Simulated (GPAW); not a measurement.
## MgTe (F-43m): G0W0 on several meshes in GPAW

Wanted: mesh dependence and cost of G0W0 for MgTe (F-43m).

Method: LDA and many-body steps on it, plane waves, in GPAW 26.7.0.

### Step 1. Set-up

Symmetry: F-43m, No. 216, cubic system. The conventional cell has a = 6.464 Å, b = 6.464 Å, c = 6.464 Å, α = 90.00°, β = 90.00°, γ = 90.00°. Mg has 4 Te at 2.80 Å nearest. Nearest to Te lie 4 Mg at 2.80 Å. Farther neighbours and most contacts between anions are not listed.

Coordinates:

```cif
data_structure
_symmetry_space_group_name_H-M 'F-43m'
_symmetry_Int_Tables_number 216
_cell_length_a 6.4640
_cell_length_b 6.4640
_cell_length_c 6.4640
_cell_angle_alpha 90.000
_cell_angle_beta 90.000
_cell_angle_gamma 90.000
_cell_volume 270.09
loop_
_atom_site_label
_atom_site_type_symbol
_atom_site_symmetry_multiplicity
_atom_site_Wyckoff_symbol
_atom_site_fract_x
_atom_site_fract_y
_atom_site_fract_z
_atom_site_occupancy
Mg1 Mg 4 a 0.00000 0.00000 0.00000 1
Te1 Te 4 c 0.25000 0.25000 0.25000 1
```

The cell and positions are those that the Materials Project relaxed with its own functionals (PBE, PBE+U or r2SCAN), kept fixed. Spin-orbit coupling is left out unless a step names it.

### Step 2. Empty states on the mesh, 4×4×4 mesh, 443 bands

This step: GPAW 26.7.0; DFT, LDA, plane waves, PAW.

The sums over transitions need many empty states on a uniform mesh; this step solves for them.

The input, run.py:

```python
import json
import numpy as np
from gpaw.mpi import world
from gpaw import GPAW

calc = GPAW('gs.gpw').fixed_density(kpts={'size': (4, 4, 4), 'gamma': True},
    parallel={'domain': 1, 'band': 1},
    txt='nscf.txt')
calc.diagonalize_full_hamiltonian(nbands=443)
calc.write('full.gpw', mode='all')
res = {}
kpts = calc.get_ibz_k_points()
res['kpts'] = kpts
res['eigenvalues'] = [calc.get_eigenvalues(kpt=k) for k in range(len(kpts))]
res['n_electrons'] = calc.get_number_of_electrons()

if world.rank == 0:
    with open('result.json', 'w') as f:
        json.dump(res, f, default=lambda x: x.tolist())
```

Started as:

```console
$ mpirun -n 4 gpaw python run.py
```

Numbers of over 12 decimals in the logs are rounded to 6 here.

The log of the run:

```text
Diagonalizing LCAO Hamiltonian
Converting LCAO to pw mode
convergence criteria:
- Maximum integral of absolute [eigenst]ate change: 4e-08 eV^2 / valence electron
maximum number of iterations: 100

SCF iterations
|iter     |     time |      energy | eigst |  dens |
|iter:   1|  |             | +0.65 |       |
|iter:   2|  |             | +0.27 |       |
|iter:   3|  |             | -1.55 |       |
|iter:   4|  |             | -3.01 |       |
|iter:   5|  |             | -4.39 |       |
|iter:   6|  |             | -5.69 |       |
|iter:   7|  |             | -6.77 |       |
|iter:   8|  |             | -7.68c|       |
SCF steps: 8
  __  _  _
 | _ |_)|_||  |
 |__||  | ||/\| - 26.7.0

Input parameters:
  mode=PW(ecut=450.000000),
  convergence={'density': 1e-06, 'bands': -3},
  gpts=array([24, 24, 24]),
  kpts=MonkhorstPack(size=(4, 4, 4), gamma=True),
  maxiter=100,
  nbands=15,
  occupations=Occupations(name='fermi-dirac', width=0.001, fixmagmom=False),
  parallel={'domain': 1, 'band': 1},
  xc=XC(name='LDA')
Matrix size: 1475x1475
# Writing to full.gpw (mode='all')
  [... matrices ...]

timing:  # [seconds]
  Total: 6.783  # ━━━━━━━━━━━━━━━━━━━━━━━━━━━━━━━━━━━━━━━━━━━━━━━━━━━━━━━━━━━
```

Wall time 9.3 s (4 MPI ranks of Arm Neoverse V2, shared host); peak memory 1.4 GiB.

This step gave:

```
gap                                                           : 2.195 eV
k of the valence top                                          : 0, 0, 0
k of the conduction bottom                                    : 0, 0, 0
least direct gap                                              : 2.195 eV
k points computed                                             : 8
lowest point of the top converged band, above the valence top : 188.8441 eV
```

On this mesh the gap is 2.195 eV.

### Step 3. 4×4×4

G0W0 replaces the xc potential by the self-energy, built once from these orbitals. Only a window of levels is corrected, while the sums run over the empty bands that the input names.

This step: G0W0 on LDA, plane waves, PAW.

The input, run.py:

```python
import json
import numpy as np
from gpaw.mpi import world
from gpaw.response.g0w0 import G0W0

gw = G0W0('full.gpw',
    filename='gw',
    kpts=[0],
    bands=(6, 10),
    ecut=60,
    nbands=71,
    integrate_gamma='WS',
    ppa=True)
gw.calculate()
res = {mode: {k: v for k, v in r.items() if k != 'sigma_eskwn'}
       for mode, r in gw.all_results.items()}

if world.rank == 0:
    with open('result.json', 'w') as f:
        json.dump(res, f, default=lambda x: x.tolist())
```

Started as:

```console
$ mpirun -n 4 gpaw python run.py
```

The log of the run:

```text
Using integrator: PointIntegrator
FrequencyGridDescriptor(from 0.000+0.000j to 0.000+27.211j eV, 2 points)
Nonperiodic BCs:  [False False False]
Using integrator: PointIntegrator
FrequencyGridDescriptor(from 0.000+0.000j to 0.000+27.211j eV, 2 points)
Nonperiodic BCs:  [False False False]
  ___  _ _ _
 |   || | | |
 | | || | | |
 |__ ||_____|
 |___|

BZ k-points: Symmetries present (total): 24

  [... matrices ...]
64 k-points: 4 x 4 x 4 Monkhorst-Pack grid + [1/8,1/8,1/8]
8 k-points in the irreducible part of the Brillouin zone
       k-points in crystal coordinates                weights
   0:     0.00000000    0.00000000    0.00000000          1/64
   1:     0.25000000    0.25000000    0.00000000          6/64
   2:     0.25000000    0.25000000    0.25000000          8/64
   3:     0.50000000    0.25000000   -0.25000000          6/64
   4:     0.50000000    0.25000000    0.25000000         12/64
   5:     0.50000000    0.50000000    0.00000000          3/64
   6:     0.50000000    0.50000000    0.25000000         24/64
   7:     0.50000000    0.50000000    0.50000000          4/64

Distributing spins, k-points and bands (1 x 1 x 4) over 4 processes
Number of blocks: 1

Quasi particle states:
k-points (IBZ indices): [0]
Band range: (6, 10)
  [... matrices ...]
Computational parameters:
Plane wave cut-off: 60 eV
Number of bands: 71
Coulomb cutoff: None
Broadening: 0.1 eV

fxc modes: GW
Kernel: RPA
Using Godby-Needs plasmon-pole approximation:
  Fitting energy: i*E0, E0 = 1.000 Hartree
Summing all q:

Calculating screened Coulomb potential
No Coulomb truncation
FrequencyGridDescriptor(from 0.000+0.000j to 0.000+27.211j eV, 2 points)
Removing empty qpoint cache files...

Calculating chi0 body with:
    Ground state adapter containing:
    Number of spins: 1
    Number of kpoints: 64
    Number of irreducible kpoints: 8
    Number of completely occupied states: 8
    Number of partially occupied states: 8
    Occupied states memory: 1.6875 M / cpu

    Linear response parametrization:
    q_c: [0.0, 0.0, 0.0]
    Number of frequency points: 2
    Planewave cutoff: 60.0
    Number of bands: 71
    Number of planewaves: 65
    Broadening (eta): 1e-06
    comm.size: 4
    kncomm.size: 4
    blockcomm.size: 1

    Memory estimate of potentially large arrays:
        chi0_wGG: 0.128937 M / cpu
Integrating chi0 body.

Symmetries of q_c:
    Direct symmetries (Uq -> q): 24
    Indirect symmetries (TUq -> q): 24
In total 48 allowed symmetries.

  [... matrices ...]
8 groups of equivalent kpoints. 87.5% reduction.

Integral kind: response function
Integrating chi0 head and wings.

Symmetries of q_c:
    Direct symmetries (Uq -> q): 24
    Indirect symmetries (TUq -> q): 24
In total 48 allowed symmetries.

  [... matrices ...]
8 groups of equivalent kpoints. 87.5% reduction.

Integral kind: response function wings

Calculating chi0 body with:
    Ground state adapter containing:
    Number of spins: 1
    Number of kpoints: 64
    Number of irreducible kpoints: 8
    Number of completely occupied states: 8
    Number of partially occupied states: 8
    Occupied states memory: 1.6875 M / cpu

    Linear response parametrization:
[... the further q-points ...]

Results:
f:      Occupation numbers
eps:     KS-eigenvalues [eV]
vxc:     KS vxc [eV]
exx:     Exact exchange [eV]
sigma:   Self-energies [eV]
dsigma:  Self-energy derivatives
Z:       Renormalization factors
qp:      QP-energies [eV]

k-point 0 (0): (0.000, 0.000, 0.000)                GW
band       f     eps     vxc     exx   sigma  dsigma       Z      qp
                                                                   GW
   6   1.000   1.816 -13.797 -15.746   1.518  -0.270   0.787   1.477
   7   1.000   1.816 -13.797 -15.746   1.518  -0.270   0.787   1.477
   8   0.000   4.011 -11.099  -6.972  -3.082  -0.236   0.809   4.856
   9   0.000   7.227  -9.759  -5.165  -3.742  -0.260   0.794   7.902
```

It took 11 s on 4 MPI ranks; peak memory 0.98 GiB; 44 s of CPU time.

This step gave:

- G0W0 gap on the points computed: 3.380 eV
- least direct G0W0 gap on the computed points: 3.380 eV
- Z at the valence top: 0.7871
- Z at the conduction bottom: 0.8088
- starting gap on the mesh: 2.195 eV
- k of the valence top: 0, 0, 0
- k of the conduction bottom: 0, 0, 0

The gap on the mesh goes from 2.20 eV to 3.38 eV, a correction of +1.18 eV.

### Step 4. Empty states on the mesh, 6×6×6 mesh, 81 bands

This step: DFT, LDA, plane waves, PAW.

The input, run.py:

```python
import json
import numpy as np
from gpaw.mpi import world
from gpaw import GPAW

calc = GPAW('gs.gpw').fixed_density(kpts={'size': (6, 6, 6), 'gamma': True},
    nbands=94,
    convergence={'bands': 81},
    txt='nscf.txt')
calc.write('full.gpw', mode='all')
res = {}
kpts = calc.get_ibz_k_points()
res['kpts'] = kpts
res['eigenvalues'] = [calc.get_eigenvalues(kpt=k) for k in range(len(kpts))]
res['n_electrons'] = calc.get_number_of_electrons()

if world.rank == 0:
    with open('result.json', 'w') as f:
        json.dump(res, f, default=lambda x: x.tolist())
```

Started as:

```console
$ mpirun -n 4 gpaw python run.py
```

The log of the run:

```text
Diagonalizing LCAO Hamiltonian
Converting LCAO to pw mode
convergence criteria:
- Maximum integral of absolute [eigenst]ate change: 4e-08 eV^2 / valence electron
maximum number of iterations: 100

SCF iterations
|iter     |     time |      energy | eigst |  dens |
|iter:   1|  |             | +4.14 |       |
|iter:   2|  |             | +2.93 |       |
|iter:   3|  |             | +1.83 |       |
[...]
|iter:  12|  |             | -6.59 |       |
|iter:  13|  |             | -7.18 |       |
|iter:  14|  |             | -7.68c|       |
SCF steps: 14
  __  _  _
 | _ |_)|_||  |
 |__||  | ||/\| - 26.7.0

Input parameters:
  mode=PW(ecut=450.000000),
  convergence={'bands': 81},
  gpts=array([24, 24, 24]),
  kpts=MonkhorstPack(size=(6, 6, 6), gamma=True),
  maxiter=100,
  nbands=94,
  occupations=Occupations(name='fermi-dirac', width=0.001, fixmagmom=False),
  parallel={},
  xc=XC(name='LDA')
# Writing to full.gpw (mode='all')
  [... matrices ...]

timing:  # [seconds]
  Total: 0.032  # ━━━━━━━━━━━━━━━━━━━━━━━━━━━━━━━━━━━━━━━━━━━━━━━━━━━━━━━━━━━
```

It took 15 s on 4 MPI ranks; peak memory 0.7 GiB.

Numbers from this step:

| Item | Value |
| --- | --- |
| gap | 2.195 eV |
| k of the valence top | 0, 0, 0 |
| k of the conduction bottom | 0, 0, 0 |
| least direct gap | 2.195 eV |
| k points computed | 16 |
| lowest point of the top converged band, above the valence top | 53.6880 eV |

On this mesh the gap is 2.195 eV.

### Step 5. 6×6×6

This step: G0W0 on LDA, plane waves, PAW.

The input, run.py:

```python
import json
import numpy as np
from gpaw.mpi import world
from gpaw.response.g0w0 import G0W0

gw = G0W0('full.gpw',
    filename='gw',
    kpts=[0],
    bands=(6, 10),
    ecut=60,
    nbands=71,
    integrate_gamma='WS',
    ppa=True)
gw.calculate()
res = {mode: {k: v for k, v in r.items() if k != 'sigma_eskwn'}
       for mode, r in gw.all_results.items()}

if world.rank == 0:
    with open('result.json', 'w') as f:
        json.dump(res, f, default=lambda x: x.tolist())
```

Started as:

```console
$ mpirun -n 4 gpaw python run.py
```

The log of the run:

```text
Using integrator: PointIntegrator
FrequencyGridDescriptor(from 0.000+0.000j to 0.000+27.211j eV, 2 points)
Nonperiodic BCs:  [False False False]
Using integrator: PointIntegrator
FrequencyGridDescriptor(from 0.000+0.000j to 0.000+27.211j eV, 2 points)
Nonperiodic BCs:  [False False False]
  ___  _ _ _
 |   || | | |
 | | || | | |
 |__ ||_____|
 |___|

BZ k-points: Symmetries present (total): 24

  [... matrices ...]
216 k-points: 6 x 6 x 6 Monkhorst-Pack grid + [1/12,1/12,1/12]
16 k-points in the irreducible part of the Brillouin zone
       k-points in crystal coordinates                weights
   0:     0.00000000    0.00000000    0.00000000          1/216
   1:     0.16666667    0.16666667    0.00000000          6/216
   2:     0.16666667    0.16666667    0.16666667          8/216
[...]
9:     0.50000000    0.33333333   -0.16666667         12/216
          ...
  15:     0.50000000    0.50000000    0.50000000          4/216

Distributing spins, k-points and bands (1 x 1 x 4) over 4 processes
Number of blocks: 1

Quasi particle states:
k-points (IBZ indices): [0]
Band range: (6, 10)
  [... matrices ...]
Computational parameters:
Plane wave cut-off: 60 eV
Number of bands: 71
Coulomb cutoff: None
Broadening: 0.1 eV

fxc modes: GW
Kernel: RPA
Using Godby-Needs plasmon-pole approximation:
  Fitting energy: i*E0, E0 = 1.000 Hartree
Summing all q:

Calculating screened Coulomb potential
No Coulomb truncation
FrequencyGridDescriptor(from 0.000+0.000j to 0.000+27.211j eV, 2 points)
Removing empty qpoint cache files...

Calculating chi0 body with:
    Ground state adapter containing:
    Number of spins: 1
    Number of kpoints: 216
    Number of irreducible kpoints: 16
    Number of completely occupied states: 8
    Number of partially occupied states: 8
    Occupied states memory: 1.6875 M / cpu

    Linear response parametrization:
    q_c: [1.3877787807814457e-17, 1.3877787807814457e-17, 1.3877787807814457e-17]
    Number of frequency points: 2
    Planewave cutoff: 60.0
    Number of bands: 71
    Number of planewaves: 65
    Broadening (eta): 1e-06
    comm.size: 4
    kncomm.size: 4
    blockcomm.size: 1

    Memory estimate of potentially large arrays:
        chi0_wGG: 0.128937 M / cpu
Integrating chi0 body.

Symmetries of q_c:
    Direct symmetries (Uq -> q): 24
    Indirect symmetries (TUq -> q): 24
In total 48 allowed symmetries.

  [... matrices ...]
16 groups of equivalent kpoints. 92.592593% reduction.

Integral kind: response function
Integrating chi0 head and wings.

Symmetries of q_c:
    Direct symmetries (Uq -> q): 24
    Indirect symmetries (TUq -> q): 24
In total 48 allowed symmetries.

  [... matrices ...]
16 groups of equivalent kpoints. 92.592593% reduction.

Integral kind: response function wings

Calculating chi0 body with:
    Ground state adapter containing:
    Number of spins: 1
    Number of kpoints: 216
    Number of irreducible kpoints: 16
    Number of completely occupied states: 8
    Number of partially occupied states: 8
[... the further q-points ...]

Results:
f:      Occupation numbers
eps:     KS-eigenvalues [eV]
vxc:     KS vxc [eV]
exx:     Exact exchange [eV]
sigma:   Self-energies [eV]
dsigma:  Self-energy derivatives
Z:       Renormalization factors
qp:      QP-energies [eV]

k-point 0 (0): (0.000, 0.000, 0.000)                GW
band       f     eps     vxc     exx   sigma  dsigma       Z      qp
                                                                   GW
   6   1.000   1.816 -13.797 -15.657   1.438  -0.270   0.788   1.484
   7   1.000   1.816 -13.797 -15.657   1.438  -0.270   0.788   1.484
   8   0.000   4.011 -11.099  -7.110  -2.958  -0.234   0.811   4.848
   9   0.000   7.227  -9.759  -5.188  -3.716  -0.260   0.794   7.905
```

Run time: 47 s. Hardware: 4 MPI ranks; peak memory 1.4 GiB.

Numbers from this step:

| Quantity | Value |
| --- | --- |
| G0W0 gap on the points computed | 3.364 eV |
| least direct G0W0 gap on the computed points | 3.364 eV |
| Z at the valence top | 0.7875 |
| Z at the conduction bottom | 0.8106 |
| starting gap on the mesh | 2.195 eV |
| k of the valence top | 0, 0, 0 |
| k of the conduction bottom | 0, 0, 0 |

Against G0W0 in GPAW (4×4×4 mesh, 71 bands, screening to 60 eV, Godby-Needs plasmon pole), the gap moves by −0.016 eV.

### Step 6. The runs together

Times are wall times on 4 MPI ranks of Arm Neoverse V2, shared host, good to a factor of about two.

```csv
run,mesh,bands,screening cutoff (eV),DFT gap (eV),gap on the mesh (eV),direct (eV),time
4×4×4,4×4×4,71,60,2.195,3.380,3.380,11 s
6×6×6,6×6×6,71,60,2.195,3.364,3.364,47 s
```

### Step 7. Outcome

| Item | Value |
| --- | --- |
| 4×4×4 | 3.380 eV |
| 6×6×6 | 3.364 eV |
| known limits | not at the basis limit; no spin-orbit coupling |

In words: 6×6×6: −0.016 eV against 4×4×4. Bands and cutoff are finite, so the gap is not at the basis limit. The miss can reach some tenths of an eV and take either sign; the mesh is an error of its own. These stock PAW sets were not made for GW; the filled d or f shell of Te lies in the frozen core, which bears on start and correction. In the G0W0 runs levels were corrected at 1 k point alone, so a gap called «on the mesh» is the least over those, and an edge elsewhere would be missed. The many-body steps are scalar-relativistic: spin-orbit coupling is not in them.

[Paths, hosts, dates, memory and timing lines, banners, echoed tables and standing remarks are left out of the program output.]

[Logs are printed without paths, hosts, clocks, repeated set-up lines and the standing remarks that a program may print on its own settings, such as how far it seeks lower states.]

[Runs of the session that timed out or met a known fault of the program may be left out.]

[Hosts, paths, dates, database ids (printed as entryN), source tags and the programs' standing remarks are cut or masked in the printed files.]
